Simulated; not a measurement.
# LuH2 (Fm-3m): cost and accuracy of phonon frequencies, part 3 of 3

Which level is worth its cost for the vibrations of LuH2 (Fm-3m)?

DFT PBEsol, scalar-relativistic, plane waves, PAW (the session's first sound run).

So far, highest frequency on the path or at a solved wavevector (cm⁻¹): step 4 (phonons at this level, cutoff 420 eV, level PBEsol, PAW) 1209; step 6 (phonons at this level, cutoff 420 eV, level LDA, PAW) 1236.

### Step 8. Relaxation at the next level, cutoff 500 eV, level r2SCAN, PAW (continued)

Level of this step: DFT r2SCAN, scalar-relativistic, plane waves, PAW.

Step by step:

```tsv
step	energy less that of the first step (eV)	largest force component (eV/Å)	pressure (GPa)	volume (Å³)
1	0.0000	0.0000	2.12	30.46
2	0.0110	0.0000	-3.59	32.36
3	-0.0039	0.0000	-0.11	31.14
4	-0.0040	0.0000	0.00	31.11
5*	-0.0042	0.0000	0.00	31.11
```

Relaxation steps marked * repeat the geometry before them on a plane-wave basis chosen anew for their cell, so energy and pressure can jump there. Relaxation step 2 was tried and not accepted.

Forces are held to the 48 operations that the run works with; a distortion that breaks them can't arise in this run.

```tsv
conventional cell, symmetrised	before	after	change
a (Å)	4.958	4.992	+0.7 %
b (Å)	4.958	4.992	+0.7 %
c (Å)	4.958	4.992	+0.7 %
volume (Å³/atom)	10.15	10.37	+2.1 %
```

Final coordinates:

```
Lu H
1.0
     0.00000    2.49618    2.49618
     2.49618    0.00000    2.49618
     2.49618    2.49618    0.00000
Lu H
1 2
Direct
  0.00000 0.00000 0.00000
  0.25000 0.25000 0.25000
  0.75000 0.75000 0.75000
```

The volume is 10.37 Å³/atom, +2.1 % against the base level.

### Step 9. Phonons at this level, cutoff 500 eV, level r2SCAN, PAW

Phonons at this level's own cell.

input.yaml

```yaml
crystal:
  lattice:
    - [0.0, 2.4961760344, 2.4961760344]
    - [2.4961760344, 0.0, 2.4961760344]
    - [2.4961760344, 2.4961760344, 0.0]
  atoms:
    - { symbol: Lu, position: [0.0, 0.0, 0.0] }
    - { symbol: H, position: [0.25, 0.25, 0.25] }
    - { symbol: H, position: [0.75, 0.75, 0.75] }
kpoints:
  mp_grid: { grid: [12, 12, 12] }
hamiltonian:
  xc: r2scan
scf:
  occupations: { method: methfessel_paxton, width: 0.15 }
output:
  eigenvalues: true
phonons:
  method: dfpt
  qmesh: [2, 2, 2]
  temperatures: { t_max: 1000, t_step: 50 }
  qpath:
    path:
      - [[0.0, 0.0, 0.0], [0.5, 0.0, 0.5], [0.625, 0.25, 0.625]]
      - [[0.375, 0.375, 0.75], [0.0, 0.0, 0.0], [0.5, 0.5, 0.5], [0.5, 0.25, 0.75], [0.5, 0.0, 0.5]]
    npoints: 10
```

Started as:

```sh
$ dft run input.yaml --threads 4 --pin off --max-ram 7168MiB --backend cpu --events-out ev --progress --plain --runs-dir out
```

Numbers of over 12 decimals in the logs are rounded to 6 here.

The log of the run:

```text
[...]
Crystal: 3 atoms, lattice volume = 31.107 Å³
Basis set: ecut = 500 eV, 749 PW (Γ), exchange–correlation on 135×135×135 points (125 copies of the dense FFT grid, shifted against one another)
Bands: 18, of which v1, the nominal top of the filled ones, is band 14 counted from 1 (13 counted from 0)
Symmetry: 48 space group operations
k-points: 280 of 1728 (irreducible under 4 space group operations, time reversal used)
[...]
ASR residual: 2.128e-4 → 0.000e0 eV/Å²; symmetrization residual: 3.730e-7 eV/Å²
  ASR residual per site (eV/Å²): 2.13e-4 2.63e-5 2.63e-5
  Γ frequencies (cm⁻¹): 0.00 0.00 0.00 977.74 977.74 977.74 1227.18 1227.18 1227.18
--- Phonons (arbitrary-q DFPT): 3 irreducible q on the 2×2×2 mesh ---
[...]
interpolated dispersion: 62 rows × 9 modes
[...]
[key lines of the parts left out:]
SCF converged after 10 iterations
Free energy (F): -14777.893090 eV
Fermi energy:    13.645095 eV
```

It took 4.4 min on 4 threads of Arm Neoverse V1, shared host; peak memory 1.5 GiB; 17 min of CPU time.

The highest optical mode at the zone centre (no LO-TO term) is 1227.2 cm⁻¹, +17.8 cm⁻¹ against the base run, at a volume +2.1 % from the base. Acoustic zeros apart, the lowest mode solved is real, 91.1 cm⁻¹.

### Step 10. The series together

Times are for 4 threads of Arm Neoverse V1, shared host. Results by setting:

```tsv
no.	level	highest optical mode at the zone centre (no LO-TO term) (cm⁻¹)	volume per atom (Å³)	lowest optical zone-centre mode (cm⁻¹)	time	memory (GiB)
1	PBEsol, PAW	1209	10.15	997.2	37 s	0.92
2	LDA, PAW	1236	9.861	1025	36 s	0.91
3	r2SCAN, PAW	1227	10.37	977.7	4.4 min	1.5
```

The phonon density of states has structure finer than the step of the table below, so its rows give means over 50 cm⁻¹, whole bins alone (the curve runs from 5 to 1215 cm⁻¹). Peaks (cm⁻¹: height): PBEsol, PAW 105.0: 0.0530, 1045.0: 0.0615, 1145.0: 0.0586; LDA, PAW 105.0: 0.0483, 135.0: 0.0454, 1075.0: 0.0542, 1165.0: 0.0603; r2SCAN, PAW 105.0: 0.0558, 1035.0: 0.0475, 1135.0: 0.0511, 1155.0: 0.0503.

The runs together. Table of phonon density of states by wavenumber; means over each step; values in 1/cm⁻¹/cell:

```tsv
wavenumber (cm⁻¹)	PBEsol, PAW	LDA, PAW	r2SCAN, PAW
50	0.00476	0.00448	0.00424
100	0.0381	0.0367	0.0395
150	0.0170	0.0188	0.0161
200	0	0	0
250	0	0	0
300	0	0	0
350	0	0	0
400	0	0	0
450	0	0	0
500	0	0	0
550	0	0	0
600	0	0	0
650	0	0	0
700	0	0	0
750	0	0	0
800	0	0	0
850	0	0	0
900	0	0	0
950	0	0	2.3e-5
1000	0.00340	9.7e-5	0.0154
1050	0.0448	0.0220	0.0398
1100	0.0300	0.0388	0.0161
1150	0.0386	0.0445	0.0415
```

The runs together, line C_V. The C_V by temperature; values in J/mol-atom/K:

```tsv
temperature (K)	PBEsol, PAW	LDA, PAW	r2SCAN, PAW
0	0	0	0
50	3.94	3.85	3.90
100	6.76	6.71	6.74
150	7.62	7.59	7.62
200	8.28	8.21	8.29
250	9.26	9.13	9.28
300	10.6	10.4	10.6
350	12.0	11.8	12.0
400	13.4	13.2	13.5
450	14.8	14.5	14.8
500	15.9	15.7	16.0
550	17.0	16.7	17.0
600	17.9	17.7	17.9
650	18.7	18.5	18.7
700	19.3	19.1	19.4
750	19.9	19.7	19.9
800	20.4	20.3	20.4
850	20.9	20.7	20.9
900	21.2	21.1	21.3
950	21.6	21.4	21.6
1000	21.9	21.7	21.9
```

### Step 11. The ladder

All rungs together, with their cost.

Cost is the CPU time of the rung's last relaxation and its phonon run. Ladder, by row:

```tsv
level	volume (Å³/atom)	gap on mesh (eV)	highest optical mode at Γ (cm⁻¹)	lowest solved mode, acoustic zeros apart (cm⁻¹)	highest frequency (cm⁻¹)	zero-point energy (eV/cell)	mean ε∞	core-minutes
PBEsol, PAW	10.15	0	1209	87.8	1209	0.4282	–	2.6
LDA, PAW	9.861	0	1236	88.5	1236	0.4382	–	2.5
r2SCAN, PAW	10.37	0	1227	91.1	1227	0.4274	–	18.1
```

### Step 12. Outcome

```yaml
highest_optical_mode_at_the_zone_centre_no_lo_to_term_pbesol_paw: 1209 cm⁻¹
highest_optical_mode_at_the_zone_centre_no_lo_to_term_lda_paw: 1236 cm⁻¹
highest_optical_mode_at_the_zone_centre_no_lo_to_term_r2scan_paw: 1227 cm⁻¹
```

By the CPU time of the phonon run, the cheapest rung within 2 % of the dearest one (r2SCAN, PAW, 1227 cm⁻¹) in this frequency is LDA, PAW (1236 cm⁻¹). Cost alone does not say which rung is right; that takes a measurement or a higher method. Across the rungs the highest optical mode at the zone centre (no LO-TO term) spans 1209 cm⁻¹ (PBEsol, PAW) to 1236 cm⁻¹ (LDA, PAW), a spread of 2.2 % of the base value, while the cell spans 9.86 (LDA, PAW) to 10.37 Å³/atom (r2SCAN, PAW). The phonon runs cost from 2.3 min (LDA, PAW) to 17 min (r2SCAN, PAW) of CPU time. The lowest optical mode at Γ spans 978 cm⁻¹ (r2SCAN, PAW) to 1025 cm⁻¹ (LDA, PAW). No phonons came of PBEsol, PAW, 250 eV: the run did not converge. With no gap, or one that is small against the smearing, the frequencies hang on the k mesh and the smearing, most of all near Kohn anomalies. The phonon runs are without spin polarisation, although the cell has an odd electron count. Spin-orbit coupling is left out, which can matter for the heavy elements here. A phonon run warned that its eigensolver left some bands unconverged in a pass. These are harmonic frequencies at zero temperature: anharmonic shifts, linewidths and thermal expansion are left out.

[Logs are printed without paths, hosts, clocks, repeated set-up lines and the standing remarks that a program may print on its own settings, such as how far it seeks lower states.]

[Hosts, paths, dates, database ids (printed as entryN), source tags and the programs' standing remarks are cut or masked in the printed files.]
